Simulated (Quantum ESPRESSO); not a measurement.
# Bands by layer and vacuum level of the (210) face of fcc Al (12-atom slab), part 5 of 11

How far below the vacuum do the levels of the (210) face of fcc Al (12-atom slab) lie, and where along the normal do they sit?

Quantum ESPRESSO 7.5; DFT, PBEsol, plane waves, ultrasoft GBRV pseudopotentials, scalar-relativistic.

So far. Step 2 (The crystal that the slab is cut from: self-consistent …): The run ends at a pressure of -2.10 GPa. Step 4 (Projected DOS and spectra): At the Fermi level the DOS is 0.45 states/eV a cell, and on the broadened curves Al 3p holds 59 % of the total there.

## (8) Projected DOS and spectra

projwfc.x splits the states by atom and shell, which the spectra need, since each shell has its own cross section.

The input, projwfc.in:

```
&projwfc
  prefix = 'pes'
  outdir = './tmp'
  filpdos = 'pes'
  ngauss = 0
  degauss = 0.01102
  DeltaE = 0.05
  Emin = -28.8
  Emax = 13.2
/
```

On the command line:

```
$ OMP_NUM_THREADS=1 mpirun -n 8 projwfc.x -in projwfc.in > projwfc.out
```

The program printed:

```text
[banner, memory and clock lines left out]
Program PROJWFC v.7.5 starts

          URL

     ./tmp/pes.save/

     IMPORTANT: XC functional enforced from input :
     Exchange-correlation= PBESOL
                           (   1   4  10   8   0   0   0)
     Any further DFT definition will be discarded
     Please, verify this is what you really want

     negative rho (up, down):  3.227E-04 0.000E+00

     Gaussian broadening (read from input): ngauss,degauss=   0    0.011020

     Calling projwave ....
     one sub-group per band group will be used

     linear algebra parallelized on   4 procs

  Problem Sizes
  natomwfc =           48
  nx       =           24
  nbnd     =           29
  nkstot   =          164
  npwx     =         1600
  nkb      =          108

     Atomic states used for projection
     (read from pseudopotential files):

     state #   1: atom   1 (Al ), wfc  1 (l=0 m= 1)
     state #   2: atom   1 (Al ), wfc  2 (l=1 m= 1)
     state #   3: atom   1 (Al ), wfc  2 (l=1 m= 2)
     state #   4: atom   1 (Al ), wfc  2 (l=1 m= 3)
     state #   5: atom   2 (Al ), wfc  1 (l=0 m= 1)
     state #   6: atom   2 (Al ), wfc  2 (l=1 m= 1)
     state #   7: atom   2 (Al ), wfc  2 (l=1 m= 2)
     state #   8: atom   2 (Al ), wfc  2 (l=1 m= 3)
     state #   9: atom   3 (Al ), wfc  1 (l=0 m= 1)
     state #  10: atom   3 (Al ), wfc  2 (l=1 m= 1)
     state #  11: atom   3 (Al ), wfc  2 (l=1 m= 2)
     state #  12: atom   3 (Al ), wfc  2 (l=1 m= 3)
     state #  13: atom   4 (Al ), wfc  1 (l=0 m= 1)
     state #  14: atom   4 (Al ), wfc  2 (l=1 m= 1)
     state #  15: atom   4 (Al ), wfc  2 (l=1 m= 2)
     state #  16: atom   4 (Al ), wfc  2 (l=1 m= 3)
[...]
state #  41: atom  11 (Al ), wfc  1 (l=0 m= 1)
     state #  42: atom  11 (Al ), wfc  2 (l=1 m= 1)
     state #  43: atom  11 (Al ), wfc  2 (l=1 m= 2)
     state #  44: atom  11 (Al ), wfc  2 (l=1 m= 3)
     state #  45: atom  12 (Al ), wfc  1 (l=0 m= 1)
     state #  46: atom  12 (Al ), wfc  2 (l=1 m= 1)
     state #  47: atom  12 (Al ), wfc  2 (l=1 m= 2)
     state #  48: atom  12 (Al ), wfc  2 (l=1 m= 3)

 k =   0.0000000000  0.0000000000  0.0000000000
==== e(   1) =    -9.61724 eV ====
     psi = 0.126*[#  21]+0.126*[#  25]+0.111*[#  17]+0.111*[#  29]+0.089*[#  13]
          +0.089*[#  33]+0.060*[#   9]+0.060*[#  37]+0.032*[#   5]+0.032*[#  41]
          +0.021*[#   1]+0.021*[#  45]+0.015*[#   6]+0.015*[#  42]+0.015*[#  10]
          +0.015*[#  38]+0.014*[#   2]+0.014*[#  46]+0.010*[#  14]+0.010*[#  34]
          +0.004*[#  18]+0.004*[#  30]
    |psi|^2 = 0.994
==== e(   2) =    -8.76353 eV ====
     psi = 0.086*[#   9]+0.086*[#  37]+0.084*[#  22]+0.084*[#  26]+0.075*[#  13]
          +0.075*[#  33]+0.064*[#   5]+0.064*[#  41]+0.051*[#  18]+0.051*[#  30]
          +0.047*[#   1]+0.047*[#  45]+0.037*[#  17]+0.037*[#  29]+0.022*[#   2]
          +0.022*[#  46]+0.015*[#  14]+0.015*[#  34]+0.012*[#   6]+0.012*[#  42]
          +0.005*[#  21]+0.005*[#  25]
    |psi|^2 = 0.994
==== e(   3) =    -7.46818 eV ====
     psi = 0.105*[#  14]+0.105*[#  34]+0.080*[#  18]+0.080*[#  30]+0.074*[#   5]
          +0.074*[#  41]+0.068*[#   1]+0.068*[#  45]+0.049*[#   9]+0.049*[#  37]
          +0.040*[#  10]+0.040*[#  38]+0.039*[#  21]+0.039*[#  25]+0.013*[#   2]
          +0.013*[#  46]+0.013*[#  22]+0.013*[#  26]+0.008*[#  17]+0.008*[#  29]
          +0.007*[#  13]+0.007*[#  33]
    |psi|^2 = 0.994
==== e(   4) =    -5.73092 eV ====
     psi = 0.114*[#  10]+0.114*[#  38]+0.087*[#   1]+0.087*[#  45]+0.072*[#  22]
          +0.072*[#  26]+0.069*[#  14]+0.069*[#  34]+0.060*[#   5]+0.060*[#  41]
          +0.042*[#  17]+0.042*[#  29]+0.022*[#   6]+0.022*[#  42]+0.015*[#  13]
          +0.015*[#  33]+0.009*[#  21]+0.009*[#  25]+0.004*[#   9]+0.004*[#  37]

    |psi|^2 = 0.995
==== e(   5) =    -3.65430 eV ====
     psi = 0.105*[#   1]+0.105*[#  45]+0.088*[#  18]+0.088*[#  30]+0.085*[#   6]
          +0.085*[#  42]+0.084*[#  10]+0.084*[#  38]+0.029*[#  21]+0.029*[#  25]
          +0.029*[#   5]+0.029*[#  41]+0.027*[#  22]+0.027*[#  26]+0.023*[#  13]
          +0.023*[#  33]+0.011*[#   2]+0.011*[#  46]+0.008*[#   9]+0.008*[#  37]
          +0.002*[#  11]+0.002*[#  39]+0.002*[#   7]+0.002*[#  43]+0.002*[#  17]
          +0.002*[#  29]+0.001*[#  14]+0.001*[#  34]
    |psi|^2 = 0.992
==== e(   6) =    -2.59378 eV ====
     psi = 0.126*[#  15]+0.126*[#  35]+0.106*[#  19]+0.106*[#  31]+0.072*[#  21]
[...]
+0.001*[#  47]
    |psi|^2 = 0.993
==== e(   7) =    -2.57284 eV ====
     psi = 0.181*[#  23]+0.181*[#  27]+0.065*[#  19]+0.065*[#  31]+0.058*[#  13]
[...]
+0.001*[#  38]
    |psi|^2 = 0.991
==== e(   8) =    -1.89887 eV ====
     psi = 0.138*[#  15]+0.138*[#  35]+0.109*[#  11]+0.109*[#  39]+0.046*[#   5]
[...]
+0.002*[#  25]
    |psi|^2 = 0.994
==== e(   9) =    -1.76137 eV ====
     psi = 0.082*[#   7]+0.082*[#  43]+0.059*[#   9]+0.059*[#  37]+0.050*[#  11]
[...]
+0.001*[#   5]+0.001*[#  41]
    |psi|^2 = 0.983
==== e(  10) =    -1.44475 eV ====
     psi = 0.106*[#   6]+0.106*[#  42]+0.063*[#   2]+0.063*[#  46]+0.060*[#  14]
[...]
|psi|^2 = 0.979
==== e(  11) =    -0.74388 eV ====
     psi = 0.117*[#   7]+0.117*[#  43]+0.099*[#   3]+0.099*[#  47]+0.065*[#  23]
[...]
|psi|^2 = 0.983
==== e(  12) =    -0.09466 eV ====
     psi = 0.096*[#   5]+0.096*[#  41]+0.072*[#  21]+0.072*[#  25]+0.050*[#   3]
[...]
+0.002*[#   6]+0.002*[#  42]
    |psi|^2 = 0.939
==== e(  13) =     0.19979 eV ====
     psi = 0.168*[#  16]+0.168*[#  36]+0.166*[#  24]+0.166*[#  28]+0.034*[#  15]
[...]
+0.003*[#   3]+0.003*[#  47]+0.003*[#  11]+0.003*[#  39]
    |psi|^2 = 0.986
==== e(  14) =     0.23856 eV ====
     psi = 0.204*[#  20]+0.204*[#  32]+0.098*[#  12]+0.098*[#  40]+0.093*[#  24]
[...]
|psi|^2 = 0.988
==== e(  15) =     0.51605 eV ====
     psi = 0.188*[#   2]+0.188*[#  46]+0.077*[#   6]+0.077*[#  42]+0.053*[#  18]
[...]
+0.002*[#   7]+0.002*[#  43]
    |psi|^2 = 0.978
==== e(  16) =     0.93432 eV ====
     psi = 0.204*[#  16]+0.204*[#  36]+0.086*[#   8]+0.086*[#  44]+0.065*[#   4]
[...]
+0.002*[#  24]+0.002*[#  28]
    |psi|^2 = 0.973
[...]
+0.001*[#  22]+0.001*[#  26]+0.001*[#   2]+0.001*[#  46]
[...]
+0.006*[#  43]
[...]
+0.002*[#  40]+0.002*[#  14]+0.002*[#  34]
[...]
+0.001*[#  42]
[...]
+0.002*[#  35]+0.001*[#  12]+0.001*[#  40]
[...]
+0.005*[#  19]+0.005*[#  31]+0.002*[#  15]+0.002*[#  35]
[...]
+0.002*[#  44]+0.001*[#   5]+0.001*[#  41]
[...]
+0.002*[#  46]+0.002*[#  21]+0.002*[#  25]
[...]
+0.001*[#  32]
[...]
+0.003*[#  23]+0.003*[#  27]+0.001*[#  11]+0.001*[#  39]
[...]
k =   0.0000000000  0.0745355984  0.0000000000
[...]
+0.001*[#   8]+0.001*[#  44]
[...]
+0.001*[#  20]+0.001*[#  32]
[...]
+0.002*[#  48]+0.001*[#  12]+0.001*[#  40]
[...]
+0.001*[#   4]+0.001*[#  48]+0.001*[#   8]+0.001*[#  44]
[...]
+0.002*[#  29]+0.001*[#  14]+0.001*[#  34]
[...]
+0.001*[#  48]
[...]
+0.001*[#   8]+0.001*[#  44]+0.001*[#  46]
[...]
+0.003*[#  42]+0.003*[#  48]+0.001*[#  10]+0.001*[#  38]
[...]
+0.004*[#  20]+0.004*[#  32]+0.001*[#  24]+0.001*[#  28]
[...]
+0.002*[#  38]+0.001*[#  24]+0.001*[#  28]
[...]
+0.003*[#  40]
[...]
+0.001*[#  38]
[...]
+0.001*[#  33]
[...]
+0.001*[#   7]+0.001*[#  43]
[...]
+0.001*[#  39]+0.001*[#   8]
[...]
+0.001*[#  28]
[...]
+0.002*[#  42]
[...]
+0.002*[#  30]
[...]
+0.003*[#  28]+0.003*[#  36]+0.001*[#  20]+0.001*[#  32]
[...]
+0.001*[#  48]
[...]
+0.002*[#   2]+0.002*[#  46]+0.001*[#  14]+0.001*[#  34]
[...]
+0.002*[#  47]+0.001*[#  22]+0.001*[#  26]
[...]
+0.001*[#  12]+0.001*[#  40]
[...]
+0.001*[#  12]+0.001*[#  40]+0.001*[#  20]+0.001*[#  32]
[...]
+0.004*[#  36]+0.001*[#   1]+0.001*[#  45]
[...]
+0.002*[#  23]+0.002*[#  27]+0.001*[#   6]+0.001*[#  42]
[...]
+0.001*[#  31]
[...]
+0.001*[#  15]+0.001*[#  35]
[...]
k =   0.0000000000  0.1490711967  0.0000000000
[...]
+0.004*[#  18]+0.004*[#  30]+0.003*[#   4]+0.003*[#  48]
[...]
+0.004*[#  25]+0.004*[#  32]
[...]
+0.002*[#  32]
[...]
+0.001*[#  24]+0.001*[#  28]
[...]
+0.002*[#   6]+0.002*[#  42]+0.001*[#  21]+0.001*[#  25]
[...]
+0.002*[#   8]+0.002*[#  44]+0.001*[#   3]+0.001*[#  47]
[...]
+0.001*[#  16]+0.001*[#  21]+0.001*[#  25]+0.001*[#  36]
[...]
+0.001*[#  11]+0.001*[#  38]+0.001*[#  39]+0.001*[#  47]
[...]
+0.003*[#  35]+0.002*[#  24]+0.002*[#  28]
[...]
+0.003*[#  36]+0.003*[#  42]
[...]
+0.003*[#  28]+0.001*[#  14]+0.001*[#  34]
[...]
+0.003*[#  40]+0.002*[#   4]+0.002*[#  48]
[...]
+0.002*[#  21]+0.002*[#  25]+0.002*[#  40]
[...]
k =   0.0000000000  0.2236067951  0.0000000000
[...]
+0.002*[#  26]+0.002*[#  28]
[...]
k =   0.0000000000  0.2981423934  0.0000000000
[...]
+0.001*[#  22]+0.001*[#  26]
[...]
+0.002*[#  26]+0.002*[#  44]
[...]
+0.007*[#  23]+0.007*[#  27]+0.002*[#  10]+0.002*[#  38]
[...]
+0.003*[#  35]+0.002*[#  17]+0.002*[#  29]
[...]
+0.001*[#  12]+0.001*[#  40]+0.001*[#  44]
[...]
+0.001*[#  46]
[...]
+0.003*[#  44]
[...]
+0.005*[#  35]+0.005*[#  43]+0.005*[#  45]
[...]
+0.
[... cut ...]
= 0.153*[#   2]+0.153*[#  46]+0.047*[#  18]+0.047*[#  30]+0.041*[#   1]
[...]
+0.002*[#   7]+0.002*[#  43]
[...]
+0.004*[#  35]+0.002*[#   2]+0.002*[#  46]
[...]
+0.001*[#  19]+0.001*[#  31]
[...]
+0.003*[#  23]+0.003*[#  27]+0.002*[#  13]+0.002*[#  33]
[...]
+0.003*[#  21]+0.003*[#  25]
[...]
+0.002*[#  10]+0.002*[#  38]
[...]
+0.004*[#  45]+0.004*[#  18]+0.004*[#  30]
[...]
+0.002*[#  47]+0.001*[#   5]+0.001*[#  41]
[...]
+0.002*[#  22]+0.002*[#  26]+0.001*[#   8]+0.001*[#  44]
[...]
+0.002*[#  28]+0.002*[#   1]+0.002*[#  45]
[...]
+0.003*[#  20]+0.003*[#  32]+0.002*[#   8]+0.002*[#  44]
[...]
k =  -0.5000000000 -0.6708206093  0.0000000000
[...]
+0.002*[#  48]
[...]
+0.003*[#  23]+0.003*[#  27]+0.003*[#  21]+0.003*[#  25]
[...]
+0.003*[#  15]+0.003*[#  35]+0.001*[#  16]+0.001*[#  36]
[...]
+0.001*[#  26]
[...]
+0.001*[#  34]
[...]
+0.001*[#  47]
    |psi|^2 = 0.994
==== e(   8) =    -3.97540 eV ====
     psi = 0.078*[#   1]+0.078*[#  45]+0.056*[#   7]+0.056*[#  43]+0.047*[#  10]
[...]
+0.001*[#  44]
    |psi|^2 = 0.992
==== e(   9) =    -3.48459 eV ====
     psi = 0.109*[#   5]+0.109*[#  41]+0.054*[#   3]+0.054*[#  47]+0.052*[#  12]
[...]
|psi|^2 = 0.991
==== e(  10) =    -3.19082 eV ====
     psi = 0.089*[#   9]+0.089*[#  37]+0.075*[#   8]+0.075*[#  44]+0.055*[#  21]
[...]
+0.004*[#  36]+0.001*[#  13]+0.001*[#  33]
    |psi|^2 = 0.989
==== e(  11) =    -2.03854 eV ====
     psi = 0.120*[#   1]+0.120*[#  45]+0.056*[#  10]+0.056*[#  38]+0.052*[#  13]
[...]
+0.001*[#  20]+0.001*[#  32]+0.001*[#  41]+0.001*[#  44]
    |psi|^2 = 0.989
==== e(  12) =    -1.74085 eV ====
     psi = 0.074*[#   5]+0.074*[#  41]+0.062*[#   3]+0.062*[#  47]+0.055*[#  17]
[...]
+0.002*[#  25]+0.002*[#  40]+0.002*[#   9]+0.002*[#  37]
    |psi|^2 = 0.984
==== e(  13) =    -1.39556 eV ====
     psi = 0.067*[#  20]+0.067*[#  32]+0.058*[#   8]+0.058*[#  44]+0.053*[#  10]
[...]
+0.002*[#  29]
    |psi|^2 = 0.983
==== e(  14) =    -0.81288 eV ====
     psi = 0.079*[#  21]+0.079*[#  25]+0.073*[#  24]+0.073*[#  28]+0.063*[#  17]
[...]
+0.006*[#  45]+0.003*[#  11]+0.003*[#  39]+0.002*[#   4]+0.002*[#  48]
          +0.002*[#   2]+0.002*[#  46]
    |psi|^2 = 0.977
==== e(  15) =    -0.06164 eV ====
     psi = 0.073*[#   1]+0.073*[#  45]+0.066*[#   9]+0.066*[#  37]+0.041*[#  13]
          +0.041*[#  33]+0.037*[#  17]+0.037*[#  29]+0.035*[#  16]+0.035*[#  36]
          +0.034*[#  12]+0.034*[#  40]+0.030*[#   2]+0.030*[#  46]+0.026*[#   5]
          +0.026*[#  41]+0.018*[#  11]+0.018*[#  39]+0.017*[#   4]+0.017*[#  48]
          +0.015*[#  20]+0.015*[#  32]+0.014*[#  14]+0.014*[#  34]+0.010*[#  15]
          +0.010*[#  35]+0.008*[#   8]+0.008*[#  18]+0.008*[#  30]+0.008*[#  44]
          +0.008*[#   7]+0.008*[#  43]+0.008*[#  23]+0.008*[#  27]+0.007*[#  19]
          +0.007*[#  31]+0.006*[#  21]+0.006*[#  25]+0.006*[#  22]+0.006*[#  24]
          +0.006*[#  26]+0.006*[#  28]+0.006*[#   3]+0.006*[#  47]+0.003*[
```

Run time: 5.2 s. Hardware: 8 MPI ranks of Arm Neoverse V1, shared host; 42 s of CPU time.

This step gave:

* DOS at the Fermi level: 5.340 states/eV/cell

The DOS has structure finer than the step of the table below, so its rows give means over 0.5 eV, whole bins alone (the curve runs from -11.2 to 1.95 eV). Peaks (eV: height): total -4.65: 4.62, 0.15: 5.79, 1.65: 6.70; Al 3p -4.65: 2.92, -2.25: 3.73, -0.55: 4.05, 1.65: 4.47; Al 3s -8.55: 0.989, -4.65: 1.66, -3.35: 1.40, -2.75: 1.48, -0.35: 1.62, 0.15: 1.61, 1.55: 1.72.

The DOS by E, zero at the Fermi level; means over each step; values in states/eV/cell:

```tsv
E (eV)	total	Al 3p	Al 3s
-10.5	0.751	0.244	0.502
-10.0	1.13	0.520	0.604
-9.5	1.58	0.827	0.741
-9.0	1.61	0.933	0.663
-8.5	2.22	1.31	0.891
-8.0	2.42	1.49	0.916
-7.5	2.38	1.51	0.860
-7.0	2.70	1.71	0.967
-6.5	3.22	2.04	1.16
-6.0	3.21	2.06	1.13
-5.5	3.18	2.07	1.09
-5.0	3.33	2.12	1.18
-4.5	4.09	2.59	1.46
-4.0	4.06	2.59	1.43
-3.5	3.97	2.62	1.30
-3.0	4.37	3.03	1.28
-2.5	4.98	3.56	1.35
-2.0	4.89	3.48	1.33
-1.5	4.70	3.32	1.28
-1.0	4.85	3.44	1.28
-0.5	5.58	3.88	1.50
0.0	5.48	3.76	1.49
0.5	5.39	3.68	1.44
1.0	5.01	3.33	1.34
1.5	6.19	4.07	1.64
```

This run's widths, added to any smearing of the DOS itself: Gaussian 0.6 eV, Lorentzian 0.1 eV. Table of intensity by binding energy, zero at the Fermi level; values in % of the maximum within 13 eV:

```tsv
binding energy (eV)	21.2 eV	150 eV	1486.7 eV	2150 eV	5950 eV
-1.0	1.55	1.55	1.58	1.59	1.59
-0.5	6.61	6.62	6.66	6.67	6.69
0.0	52.8	52.9	53.2	53.2	53.3
0.5	98.7	98.8	99.0	99.0	99.0
1.0	94.5	94.4	94.2	94.2	94.0
1.5	92.2	92.0	92.7	92.7	92.7
2.0	95.6	95.4	95.9	95.8	95.8
2.5	96.0	95.5	97.1	97.1	97.2
3.0	88.0	86.7	92.5	93.1	94.2
3.5	81.3	79.6	89.8	91.1	93.4
4.0	81.5	79.6	93.2	94.9	98.2
4.5	81.5	79.5	94.2	96.0	99.6
5.0	71.4	69.4	82.3	83.9	87.0
5.5	65.2	63.2	74.6	75.9	78.5
6.0	65.3	63.3	75.4	76.8	79.6
6.5	64.7	62.6	75.4	77.0	79.9
7.0	56.0	54.1	65.4	66.8	69.4
7.5	49.6	47.7	58.3	59.6	62.1
8.0	49.3	47.3	59.4	60.9	63.7
8.5	44.8	42.7	55.4	57.0	60.0
9.0	35.5	33.6	45.2	46.7	49.5
9.5	32.5	30.5	44.0	45.8	49.1
10.0	24.9	23.0	36.1	37.9	41.2
10.5	16.2	14.6	25.9	27.4	30.4
11.0	5.69	5.12	9.62	10.2	11.4
```

Maxima picked by a test of local sharpness, so broad peaks and shoulders can be missing; peaks within 0.45 eV of a curve's cut are left out. Valence peaks, by row:

```tsv
photon energy (eV)	binding energy (eV)	height (% of the maximum within 13 eV)	main shell	its share (%)
21.2	6.222	65.67	Al 3p	52.09
21.2	4.372	81.82	Al 3p	52.38
21.2	2.322	96.71	Al 3p	62.06
21.2	0.6215	100	Al 3p	62.65
150	6.222	63.65	Al 3p	53.88
150	4.322	79.88	Al 3p	54.51
150	2.272	96.43	Al 3p	64.35
150	0.6215	100	Al 3p	65.69
1487	8.022	59.44	Al 3s	82.21
1487	6.272	76.22	Al 3s	80.7
1487	4.422	94.42	Al 3s	80.6
1487	2.472	97.1	Al 3s	74.1
1487	0.5715	100	Al 3s	73.76
2150	8.072	60.96	Al 3s	86.48
2150	6.272	77.75	Al 3s	85.15
2150	4.422	96.26	Al 3s	85.08
2150	2.522	97.18	Al 3s	79.85
2150	0.5715	100	Al 3s	79.46
5950	9.472	49.19	Al 3s	95.63
5950	8.072	63.86	Al 3s	94.01
5950	6.322	80.68	Al 3s	93.38
5950	4.422	99.8	Al 3s	93.33
5950	2.572	97.39	Al 3s	90.77
5950	0.5715	100	Al 3s	90.51
```

Shapes are the site's partial DOS without matrix elements, which overweights lines from ligand s bands. Table of intensity by emission energy less the core level's binding energy, zero at the Fermi level; read off at these points; values in % of the unpolarised maximum:

```tsv
emission energy less the core level's binding energy (eV)	Al K-beta	Al K-beta, E along x	Al K-beta, E along y	Al K-beta, E along z	Al L2,3
-11.00	3.96	3.90	3.87	4.10	9.62
-10.50	9.32	9.63	9.56	8.76	32.4
-10.00	16.7	16.9	16.8	16.4	41.5
-9.50	24.1	24.8	24.6	23.0	49.9
-9.00	29.8	31.6	31.3	26.6	47.1
-8.50	37.7	38.0	37.6	37.5	60.1
-8.00	43.1	44.4	43.9	41.0	62.6
-7.50	46.0	49.0	48.8	40.0	59.0
-7.00	51.6	53.6	53.1	48.2	66.5
-6.50	58.2	58.8	58.1	57.7	78.7
-6.00	60.4	63.3	62.3	55.6	77.1
-5.50	62.0	67.7	65.6	52.7	74.9
-5.00	66.6	72.2	69.3	58.4	82.8
-4.50	73.6	77.4	73.9	69.5	98.4
-4.00	75.9	81.9	78.0	67.7	96.2
-3.50	79.8	87.6	83.9	67.8	89.2
-3.00	89.3	94.3	93.2	80.3	88.7
-2.50	98.5	99.1	97.6	98.9	91.9
-2.25	100.0	99.3	97.1	103	90.2
-2.00	99.1	98.5	96.1	103	90.4
-1.50	96.3	95.0	94.2	99.6	87.0
-1.00	97.3	93.2	94.2	105	88.1
-0.50	94.8	82.0	85.3	117	99.5
0.00	55.4	46.1	47.8	71.4	49.8
0.50	15.7	13.5	13.8	19.5	1.25
1.00	6.54	5.88	5.98	7.68	0.0578
```

Recipe: projected DOS times atomic cross section and asymmetry factor (unpolarised light, 45° from the beam), occupied states only, Fermi edge at 77 K, a Lorentzian width of 0.1 eV growing by 0 eV per eV of binding energy, and a resolution of 0.6 eV. Each atom is damped by exp[−depth/(λ cos θ)], θ = 45° from the normal, λ from the universal curve. Curves are cut 10 eV under the photon energy, above any shell that the free atom's threshold puts out of reach, or at the lower edge of the window: 11.2 eV at 21.2 eV, 11.3 eV at 150 eV, 11.3 eV at 1486.7 eV, 11.3 eV at 2150 eV and 11.3 eV at 5950 eV. Matrix elements of the solid and inelastic losses aren't modelled, nor non-dipole terms, which matter above 3 keV.

Share of each shell in the spectrum's area (%), by photon energy:

```tsv
shell	21.2 eV	150 eV	1486.7 eV	2150 eV	5950 eV
Al 3s	44.7	42.2	78.9	83.7	92.6
Al 3p	55.3	57.8	21.1	16.3	7.4
```

At the Fermi level the DOS is 5.34 states/eV a cell, and on the broadened curves Al 3p holds 69 % of the total there.

(Continued in part 6 of 11.)

[Logs are printed without paths, hosts, clocks, repeated set-up lines and the standing remarks that a program may print on its own settings, such as how far it seeks lower states.]

[Hosts, paths, dates, database ids (printed as entryN), source tags and the programs' standing remarks are cut or masked in the printed files.]

[Maps of the electrostatic potential energy from the unnamed code leave out the sawtooth potential of an applied field or a dipole correction, so their vacuum need not be flat; work functions include it.]
